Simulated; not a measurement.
Computed results, one entry a study.

## InTe (Fm-3m): Migdal–Eliashberg transition temperature

The structure is cubic, space group Fm-3m (No. 225). The conventional cell has a = 6.166 Å, b = 6.166 Å, c = 6.166 Å, α = 90.00°, β = 90.00°, γ = 90.00°. In has 6 Te at 3.08 Å nearest. Nearest to Te lie 6 In at 3.08 Å. Farther neighbours and most contacts between anions are not listed.

```xyz
2
Lattice="0.0000 3.0831 3.0831 3.0831 0.0000 3.0831 3.0831 3.0831 0.0000" Properties=species:S:1:pos:R:3 pbc="T T T"
In    0.0000    0.0000    0.0000
Te    3.0831    3.0831    3.0831
```

- method: DFT PBEsol, scalar-relativistic, plane waves, PAW
- program: unnamed code
- settings of one run: cutoff 420 eV, 12×12×12 k-mesh, Methfessel-Paxton occupations, smearing width 0.2 eV, 16×16×16 scattering mesh, 4×4×4 q-mesh
- cost: 9 runs, 20 min in all on 4 threads of Arm Neoverse V1, shared host (the runs of this entry)
- notes: In doubt: the program doubts the meshes or the phonons of the coupling sums (in some of the runs), which bears on λ, Tc and transport values. The crystal may be a metal at this level alone. By the run’s own test λ is not converged in the fine mesh: it moves by 6 % between the two finest. The run’s transport test calls it not converged in the mesh; ρ(300 K) moves by 6 % in the component that moves most. μ* is a typed number, phonons are harmonic, and spin fluctuations are left out; at μ* = 0.13 McMillan’s formula turns 1 % in λ into about 3.3 % in Tc.
- meshes: q 4×4×4, k 12×12×12, scattering 16×16×16
- coupling constant λ: 0.647
- log mean phonon energy ħω_log: 8.42 meV
- Allen–Dynes Tc at μ* = 0.1: 2.86 K
- Allen–Dynes Tc at μ* = 0.13: 2.1 K
- anisotropic Eliashberg Tc at μ* = 0.1: 2.67 K
- anisotropic Eliashberg Tc at μ* = 0.13: 1.89 K

In the last run (PBEsol, q 4×4×4, k 12×12×12, scattering 16×16×16), with λ = 0.65 and ħω_log = 8.42 meV, Tc at μ* = 0.13 is 2.0 K by McMillan's formula, 2.1 K by Allen and Dynes's and 1.9 K by the anisotropic Eliashberg equations. Raising μ* from 0.10 to 0.16 lowers the Allen–Dynes value from 2.9 to 1.4 K.

[Logs are printed without paths, hosts, clocks, repeated set-up lines and the standing remarks that a program may print on its own settings, such as how far it seeks lower states.]

[Hosts, paths, dates, database ids (printed as entryN), source tags and the programs' standing remarks are cut or masked in the printed files.]
